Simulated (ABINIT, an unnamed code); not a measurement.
# Quasiparticle gap of In2S3 (R-3c) in ABINIT, part 2 of 3

Aim: the G0W0 gap of In2S3 (R-3c) on PBEsol, step by step.

ABINIT 10.8.3; PBEsol and many-body steps on it, plane waves. Known limits of the many-body steps: not at the basis limit; exchange with frozen shells missing; mesh may overstate the screening; no spin-orbit coupling; coarse k mesh.

So far. Step 2 (Ground state): The gap is indirect, with the least direct gap 0.22 eV higher.

**3. Bands along the symmetry lines**

Level of this step: DFT, PBEsol, plane waves, norm-conserving pseudopotentials (ABINIT).

The cheap functional maps the bands first; the places of the edges decide which points the dearer methods must see.

The input, run.abi:

```
acell 3*1.0 Angstrom
rprim 
  3.280500000020 1.893997558088 5.856666666700
  -3.280500000020 1.893997558088 5.856666666700
  0.000000000000 -3.787995116177 5.856666666700
ntypat 2
znucl 49 16
natom 10
typat 1 1 1 1 2 2 2 2 2 2
xred 
  0.355000000000 0.355000000000 0.355000000000
  0.145000000000 0.145000000000 0.145000000000
  0.645000000000 0.645000000000 0.645000000000
  0.855000000000 0.855000000000 0.855000000000
  0.560000000000 0.940000000000 0.250000000000
  0.250000000000 0.560000000000 0.940000000000
  0.940000000000 0.250000000000 0.560000000000
  0.440000000000 0.060000000000 0.750000000000
  0.750000000000 0.440000000000 0.060000000000
  0.060000000000 0.750000000000 0.440000000000
pp_dirpath "pseudos"
pseudos "In.upf, S.upf"
ecut 31
iscf -2
irdden 1
kptopt 0
nkpt 31
kpt 
  0.00000000 0.00000000 0.00000000
  0.12500000 0.12500000 0.12500000
  0.25000000 0.25000000 0.25000000
  0.37500000 0.37500000 0.37500000
  0.50000000 0.50000000 0.50000000
  0.56590297 0.43409703 0.50000000
  0.63180593 0.36819407 0.50000000
  0.69770889 0.30229111 0.50000000
  0.76361186 0.23638814 0.50000000
  0.50000000 -0.23638814 0.23638814
  0.50000000 -0.17729111 0.17729111
  0.50000000 -0.11819407 0.11819407
  0.50000000 -0.05909703 0.05909703
  0.50000000 0.00000000 0.00000000
  0.37500000 0.00000000 0.00000000
  0.25000000 0.00000000 0.00000000
  0.12500000 0.00000000 0.00000000
  0.00000000 0.00000000 0.00000000
  0.09204852 -0.09204852 0.00000000
  0.18409703 -0.18409703 0.00000000
  0.27614555 -0.27614555 0.00000000
  0.36819407 -0.36819407 0.00000000
  0.63180593 0.00000000 0.36819407
  0.59885445 0.00000000 0.40114555
  0.56590297 0.00000000 0.43409703
  0.53295148 0.00000000 0.46704852
  0.50000000 0.00000000 0.50000000
  0.37500000 0.00000000 0.37500000
  0.25000000 0.00000000 0.25000000
  0.12500000 0.00000000 0.12500000
  0.00000000 0.00000000 0.00000000
istwfk *1
nband 51
nbdbuf 2
tolwfr 1e-08
nstep 40
prtwf 0
prtvol 0
indata_prefix "in"
outdata_prefix "out"
tmpdata_prefix "tmp"
```

Command:

```console
$ OMP_NUM_THREADS=1 mpirun -n 4 abinit run.abi > log
```

Numbers of over 12 decimals in the logs are rounded to 6 here.

What it wrote:

```text
.Version 10.8.3 of ABINIT. v10.8.2 released Aug 2026.

 Symmetries : space group R-3 c (#167); Bravais hR (rhombohedral)
[... echo of the input left out ...]
== DATASET  1 ==================================================================
-   mpi_nproc: 4, omp_nthreads: 1 (-1 if OMP is not activated)

--- !DatasetInfo
iteration_state: {dtset: 1, }
dimensions: {natom: 10, nkpt: 31, mband: 51, nsppol: 1, nspinor: 1, nspden: 1, mpw: 12219, }
cutoff_energies: {ecut:  31.0, pawecutdg:  -1.0, }
electrons: {nelect:   8.80000000E+01, charge:   0.00000000E+00, occopt:   1.00000000E+00, tsmear:   1.00000000E-02, }

 Real(R)+Recip(G) space primitive vectors, cartesian coordinates (Bohr,Bohr^-1):
 R(1)=  6.1992466  3.5791367 11.0674960  G(1)=  0.0806550  0.0465662  0.0301182
 R(2)= -6.1992466  3.5791367 11.0674960  G(2)= -0.0806550  0.0465662  0.0301182
 R(3)=  0.0000000 -7.1582733 11.0674960  G(3)=  0.0000000 -0.0931323  0.0301182
 Unit cell volume ucvol=  1.4733903E+03 bohr^3
 Angles (23,13,12)=  5.61112126E+01  5.61112126E+01  5.61112126E+01 degrees

 getcut: wavevector=  0.0000  0.0000  0.0000  ngfft=  72  72  72
         ecut(hartree)=     31.000   => boxcut(ratio)=   2.17947

--- Pseudopotential description ------------------------------------------------
- In Generated using ONCVPSP code by D. R. Hamann
- 49.00000  13.00000  180301                  znucl, zion, pspdat
12 -116133 2 -1 1940                          pspcod,pspxc,lmax,lloc,mmax
     nproj     2     2     2
  pspatm : epsatm=   25.17984546
         --- l  ekb(1:nproj) -->
             0   12.999887    1.931740
             1    5.981707    1.012544
             2   -4.048011   -1.239028
 pspatm: atomic psp has been read  and splines computed

- S Generated using ONCVPSP code by D. R. Hamann
- 16.00000   6.00000  180301                  znucl, zion, pspdat
12 -116133 2 -1 1146                          pspcod,pspxc,lmax,lloc,mmax
     nproj     2     2     2
  pspatm : epsatm=    8.71840686
         --- l  ekb(1:nproj) -->
[...]
pspatm: atomic psp has been read  and splines computed

--------------------------------------------------------------------------------

================================================================================
 prteigrs : about to open file out_EIG
 Non-SCF case, kpt    1 (  0.00000  0.00000  0.00000), residuals and eigenvalues=
  1.87E-09  5.14E-09  3.21E-09  7.34E-09  3.14E-09  9.08E-09  8.22E-09  7.09E-09
  4.93E-09  6.14E-09  4.38E-09  7.41E-09  3.61E-09  5.97E-09  4.07E-09  5.22E-09
  7.65E-09  3.21E-09  3.11E-09  3.89E-09  3.65E-09  8.81E-09  6.04E-09  8.57E-09
[...]
-3.6293E-01 -3.6293E-01 -3.5459E-01 -3.5459E-01 -3.4820E-01 -3.4820E-01
 -3.4686E-01 -3.4686E-01 -3.4625E-01 -3.4530E-01 -3.4260E-01 -3.4260E-01
 -3.4225E-01 -3.4225E-01 -3.4209E-01 -3.4203E-01 -3.4203E-01 -3.4090E-01
[...]
1.1780E-01  1.4031E-01  1.4031E-01  1.4631E-01  1.4631E-01  1.4698E-01
  1.5058E-01  1.5058E-01  1.7578E-01  2.4099E-01  2.7361E-01  3.3738E-01
[...]
--- !ResultsGS
iteration_state: {dtset: 1, }
comment   : Summary of ground state results
lattice_vectors:
- [  6.1992466,   3.5791367,  11.0674960, ]
- [ -6.1992466,   3.5791367,  11.0674960, ]
- [  0.0000000,  -7.1582733,  11.0674960, ]
lattice_lengths: [  13.18068,   13.18068,   13.18068, ]
lattice_angles: [ 56.111,  56.111,  56.111, ] # degrees, (23, 13, 12)
lattice_volume:   1.4733903E+03
convergence: {deltae:  0.000E+00, res2:  0.000E+00, residm:  9.974E-09, diffor:  0.000E+00, }
etotal    :  -3.31491776E+02
entropy   :   0.00000000E+00
fermie    :   1.58505014E-01
cartesian_stress_tensor: null
pressure_GPa: null
xred      :
- [  3.5500E-01,   3.5500E-01,   3.5500E-01, In]
- [  1.4500E-01,   1.4500E-01,   1.4500E-01, In]
- [  6.4500E-01,   6.4500E-01,   6.4500E-01, In]
- [  8.5500E-01,   8.5500E-01,   8.5500E-01, In]
- [  5.6000E-01,   9.4000E-01,   2.5000E-01,  S]
- [  2.5000E-01,   5.6000E-01,   9.4000E-01,  S]
- [  9.4000E-01,   2.5000E-01,   5.6000E-01,  S]
- [  4.4000E-01,   6.0000E-02,   7.5000E-01,  S]
- [  7.5000E-01,   4.4000E-01,   6.0000E-02,  S]
- [  6.0000E-02,   7.5000E-01,   4.4000E-01,  S]
cartesian_forces: null
force_length_stats: {min: null, max: null, mean: null, }

 Integrated electronic density in atomic spheres:
 ------------------------------------------------
 Atom  Sphere_radius  Integrated_density
[...]
================================================================================

 ----iterations are completed or convergence reached----

 Mean square residual over all n,k,spin=   58.605E-10; max=  99.738E-10
 reduced coordinates (array xred) for   10 atoms
[...]
cartesian coordinates (angstrom) at end:
    1      0.000000    -3.6e-13     6.237350
    2     -0.000000    -1.5e-13     2.547650
    3      0.000000    -6.5e-13    11.332650
[...]
9      1.016955     2.026577     7.320833
   10     -2.263545    -0.132580     7.320833
 length scales=  1.889726125908  1.889726125908  1.889726125908 bohr
              =  1.000000000000  1.000000000000  1.000000000000 angstroms
 prteigrs : about to open file out_EIG
 Eigenvalues (hartree) for nkpt=  31  k points:
 kpt#   1, nband= 51, wtk=  1.00000, kpt=  0.0000  0.0000  0.0000 (reduced coord)
[...]
kpt#   2, nband= 51, wtk=  1.00000, kpt=  0.1250  0.1250  0.1250 (reduced coord)
[...]
kpt#   3, nband= 51, wtk=  1.00000, kpt=  0.2500  0.2500  0.2500 (reduced coord)
[...]
kpt#  30, nband= 51, wtk=  1.00000, kpt=  0.1250  0.0000  0.1250 (reduced coord)
[...]
0.33889    0.33890    0.35023
 kpt#  31, nband= 51, wtk=  1.00000, kpt=  0.0000  0.0000  0.0000 (reduced coord)
[...]
0.04655    0.04655    0.05158    0.11780    0.11780    0.14031    0.14031    0.14631
   0.14631    0.14698    0.15058    0.15058    0.17578    0.24099    0.27361    0.33738
   0.33738    0.35077    0.35311

== END DATASET(S) ==============================================================
================================================================================

 -outvars: echo values of variables after computation  --------
            nband          51
             nkpt          31
          spgroup         167
 [... the other variables as echoed above ...]

 Calculation completed.
```

Numbers from this step:

```yaml
gap: 0.4503 eV
k_of_the_valence_top: 0.1841, -0.1841, 0
k_of_the_conduction_bottom: 0, 0, 0
least_direct_gap: 0.6857 eV
```

The gap is 0.450 eV, −0.020 eV from the run before at this level.

The electronic bands at the labelled points (eV, zero at the top of the highest filled band):

| point | band 41 | band 42 | band 43 | band 44 | band 45 | band 46 | band 47 | band 48 |
| --- | --- | --- | --- | --- | --- | --- | --- | --- |
| Γ | -0.35 | -0.33 | -0.24 | -0.24 | 0.45 | 2.22 | 3.11 | 4.85 |
| halfway | -0.40 | -0.40 | -0.23 | -0.23 | 1.60 | 2.28 | 2.94 | 4.48 |
| T | -0.33 | -0.33 | -0.33 | -0.33 | 2.02 | 2.02 | 3.49 | 3.49 |
| halfway | -0.83 | -0.83 | -0.46 | -0.46 | 2.33 | 2.33 | 3.66 | 3.66 |
| H2 | -0.60 | -0.60 | -0.37 | -0.37 | 2.41 | 2.41 | 3.07 | 3.07 |
| jump to H0 | -0.60 | -0.60 | -0.37 | -0.37 | 2.41 | 2.41 | 3.07 | 3.07 |
| halfway | -0.57 | -0.57 | -0.26 | -0.26 | 2.23 | 2.23 | 2.96 | 2.96 |
| L | -0.97 | -0.97 | -0.16 | -0.16 | 2.24 | 2.24 | 3.13 | 3.13 |
| halfway | -0.57 | -0.56 | -0.20 | -0.02 | 1.96 | 2.20 | 3.28 | 4.17 |
| Γ | -0.35 | -0.33 | -0.24 | -0.24 | 0.45 | 2.22 | 3.11 | 4.85 |
| halfway | -0.62 | -0.22 | -0.19 | 0.00 | 2.13 | 2.26 | 3.35 | 3.65 |
| S0 | -0.62 | -0.52 | -0.48 | -0.20 | 2.27 | 2.50 | 2.73 | 3.10 |
| jump to S2 | -0.62 | -0.52 | -0.48 | -0.20 | 2.27 | 2.50 | 2.73 | 3.10 |
| halfway | -0.83 | -0.62 | -0.28 | -0.19 | 2.55 | 2.67 | 3.02 | 3.03 |
| F | -0.93 | -0.65 | -0.21 | -0.18 | 2.57 | 2.86 | 2.88 | 3.41 |
| halfway | -0.61 | -0.55 | -0.32 | -0.20 | 2.00 | 2.49 | 3.40 | 4.09 |
| Γ | -0.35 | -0.33 | -0.24 | -0.24 | 0.45 | 2.22 | 3.11 | 4.85 |

**4. Empty states on the mesh, 2×2×2 mesh, 264 bands**

The sums over transitions need many empty states on a uniform mesh; this step solves for them.

The input, run.abi:

```
acell 3*1.0 Angstrom
rprim 
  3.280500000020 1.893997558088 5.856666666700
  -3.280500000020 1.893997558088 5.856666666700
  0.000000000000 -3.787995116177 5.856666666700
ntypat 2
znucl 49 16
natom 10
typat 1 1 1 1 2 2 2 2 2 2
xred 
  0.355000000000 0.355000000000 0.355000000000
  0.145000000000 0.145000000000 0.145000000000
  0.645000000000 0.645000000000 0.645000000000
  0.855000000000 0.855000000000 0.855000000000
  0.560000000000 0.940000000000 0.250000000000
  0.250000000000 0.560000000000 0.940000000000
  0.940000000000 0.250000000000 0.560000000000
  0.440000000000 0.060000000000 0.750000000000
  0.750000000000 0.440000000000 0.060000000000
  0.060000000000 0.750000000000 0.440000000000
pp_dirpath "pseudos"
pseudos "In.upf, S.upf"
ecut 31
ngkpt 2 2 2
nshiftk 1
shiftk 0 0 0
kptopt 1
chksymbreak 0
iscf -2
irdden 1
istwfk *1
nband 264
nbdbuf 24
tolwfr 1e-09
nstep 60
prtvol 0
indata_prefix "in"
outdata_prefix "out"
tmpdata_prefix "tmp"
```

What it wrote:

```text
.Version 10.8.3 of ABINIT. v10.8.2 released Aug 2026.

 Symmetries : space group R-3 c (#167); Bravais hR (rhombohedral)
[... echo of the input left out ...]
== DATASET  1 ==================================================================
-   mpi_nproc: 4, omp_nthreads: 1 (-1 if OMP is not activated)

--- !DatasetInfo
iteration_state: {dtset: 1, }
dimensions: {natom: 10, nkpt: 4, mband: 264, nsppol: 1, nspinor: 1, nspden: 1, mpw: 12219, }
cutoff_energies: {ecut:  31.0, pawecutdg:  -1.0, }
electrons: {nelect:   8.80000000E+01, charge:   0.00000000E+00, occopt:   1.00000000E+00, tsmear:   1.00000000E-02, }

 Real(R)+Recip(G) space primitive vectors, cartesian coordinates (Bohr,Bohr^-1):
 R(1)=  6.1992466  3.5791367 11.0674960  G(1)=  0.0806550  0.0465662  0.0301182
 R(2)= -6.1992466  3.5791367 11.0674960  G(2)= -0.0806550  0.0465662  0.0301182
 R(3)=  0.0000000 -7.1582733 11.0674960  G(3)=  0.0000000 -0.0931323  0.0301182
 Unit cell volume ucvol=  1.4733903E+03 bohr^3
 Angles (23,13,12)=  5.61112126E+01  5.61112126E+01  5.61112126E+01 degrees

 getcut: wavevector=  0.0000  0.0000  0.0000  ngfft=  72  72  72
         ecut(hartree)=     31.000   => boxcut(ratio)=   2.17947

--- Pseudopotential description ------------------------------------------------
- In Generated using ONCVPSP code by D. R. Hamann
- 49.00000  13.00000  180301                  znucl, zion, pspdat
12 -116133 2 -1 1940                          pspcod,pspxc,lmax,lloc,mmax
     nproj     2     2     2
  pspatm : epsatm=   25.17984546
         --- l  ekb(1:nproj) -->
             0   12.999887    1.931740
             1    5.981707    1.012544
             2   -4.048011   -1.239028
 pspatm: atomic psp has been read  and splines computed

- S Generated using ONCVPSP code by D. R. Hamann
- 16.00000   6.00000  180301                  znucl, zion, pspdat
12 -116133 2 -1 1146                          pspcod,pspxc,lmax,lloc,mmax
     nproj     2     2     2
  pspatm : epsatm=    8.71840686
         --- l  ekb(1:nproj) -->
[...]
pspatm: atomic psp has been read  and splines computed

--------------------------------------------------------------------------------

================================================================================
 prteigrs : about to open file out_EIG
 Non-SCF case, kpt    1 (  0.00000  0.00000  0.00000), residuals and eigenvalues=
  1.61E-10  2.13E-10  2.95E-10  7.17E-10  8.28E-10  9.53E-10  1.35E-10  1.63E-10
  8.64E-10  7.75E-10  1.21E-10  9.09E-10  1.45E-10  6.77E-10  9.75E-11  1.24E-10
  5.06E-10  5.68E-10  6.78E-10  1.34E-10  5.45E-10  5.18E-10  1.59E-10  2.23E-10
[...]
-3.6293E-01 -3.6293E-01 -3.5459E-01 -3.5459E-01 -3.4820E-01 -3.4820E-01
 -3.4686E-01 -3.4686E-01 -3.4625E-01 -3.4530E-01 -3.4260E-01 -3.4260E-01
 -3.4225E-01 -3.4225E-01 -3.4209E-01 -3.4203E-01 -3.4203E-01 -3.4090E-01
[...]
1.9387E+00  1.9409E+00  1.9494E+00  1.9494E+00  1.9577E+00  1.9577E+00
  1.9777E+00  2.0098E+00  2.0107E+00  2.0274E+00  2.0306E+00  2.0323E+00
 prteigrs : prtvol=0 or 1, do not print more k-points.

--- !ResultsGS
iteration_state: {dtset: 1, }
comment   : Summary of ground state results
lattice_vectors:
- [  6.1992466,   3.5791367,  11.0674960, ]
- [ -6.1992466,   3.5791367,  11.0674960, ]
- [  0.0000000,  -7.1582733,  11.0674960, ]
lattice_lengths: [  13.18068,   13.18068,   13.18068, ]
lattice_angles: [ 56.111,  56.111,  56.111, ] # degrees, (23, 13, 12)
lattice_volume:   1.4733903E+03
convergence: {deltae:  0.000E+00, res2:  0.000E+00, residm:  9.960E-10, diffor:  0.000E+00, }
etotal    :  -3.31491776E+02
entropy   :   0.00000000E+00
fermie    :   1.58505014E-01
cartesian_stress_tensor: null
pressure_GPa: null
xred      :
- [  3.5500E-01,   3.5500E-01,   3.5500E-01, In]
- [  1.4500E-01,   1.4500E-01,   1.4500E-01, In]
- [  6.4500E-01,   6.4500E-01,   6.4500E-01, In]
- [  8.5500E-01,   8.5500E-01,   8.5500E-01, In]
- [  5.6000E-01,   9.4000E-01,   2.5000E-01,  S]
- [  2.5000E-01,   5.6000E-01,   9.4000E-01,  S]
- [  9.4000E-01,   2.5000E-01,   5.6000E-01,  S]
- [  4.4000E-01,   6.0000E-02,   7.5000E-01,  S]
- [  7.5000E-01,   4.4000E-01,   6.0000E-02,  S]
- [  6.0000E-02,   7.5000E-01,   4.4000E-01,  S]
cartesian_forces: null
force_length_stats: {min: null, max: null, mean: null, }

 Integrated electronic density in atomic spheres:
 ------------------------------------------------
 Atom  Sphere_radius  Integrated_density
[...]
================================================================================

 ----iterations are completed or convergence reached----

 Mean square residual over all n,k,spin=   43.741E-11; max=  99.604E-11
 reduced coordinates (array xred) for   10 atoms
[...]
0.750000000000      0.440000000000      0.060000000000
       0.060000000000      0.750000000000      0.440000000000

 cartesian coordinates (angstrom) at end:
    1      0.000000    -3.6e-13     6.237350
    2     -0.000000    -1.5e-13     2.547650
    3      0.000000    -6.5e-13    11.332650
[...]
9      1.016955     2.026577     7.320833
   10     -2.263545    -0.132580     7.320833
 length scales=  1.889726125908  1.889726125908  1.889726125908 bohr
              =  1.000000000000  1.000000000000  1.000000000000 angstroms
 prteigrs : about to open file out_EIG
 Eigenvalues (hartree) for nkpt=   4  k points:
 kpt#   1, nband=264, wtk=  0.12500, kpt=  0.0000  0.0000  0.0000 (reduced coord)
[...]
1.93400    1.93400    1.93425    1.93425    1.93868    1.94090    1.94944    1.94944
   1.95771    1.95771    1.97765    2.00984    2.01075    2.02745    2.03061    2.03226
 prteigrs : prtvol=0 or 1, do not print more k-points.

== END DATASET(S) ==============================================================
================================================================================

 -outvars: echo values of variables after computation  --------
            nband         264
             nkpt           4
          spgroup         167
 [... the other variables as echoed above ...]

 Calculation completed.
```

Numbers from this step:

```yaml
gap: 0.6106 eV
k_of_the_valence_top: 0.5, 0, 0
k_of_the_conduction_bottom: 0, 0, 0
least_direct_gap: 0.6857 eV
k_points_computed: 4
lowest_point_of_the_top_converged_band_above_the_valence_top: 46.55 eV
```

On this mesh the gap is 0.611 eV. The earlier step found 0.470 eV, so this mesh misses an edge.

(Continued in part 3 of 3.)

[Paths, hosts, dates, memory and timing lines, banners, echoed tables and standing remarks are left out of the program output.]

[Logs are printed without paths, hosts, clocks, repeated set-up lines and the standing remarks that a program may print on its own settings, such as how far it seeks lower states.]

[Runs of the session that timed out or met a known fault of the program may be left out.]

[Hosts, paths, dates, database ids (printed as entryN), source tags and the programs' standing remarks are cut or masked in the printed files.]

[G0W0 gaps are taken among the corrected bands and points alone; a level outside them can change the order at an edge.]

[Where the unnamed code stands beside ABINIT at settings called matched, ABINIT's density can come from a denser mesh and the files from another edition; pairs whose starting gaps differed by over 0.03 eV were left out, so agreement reads better than it is.]
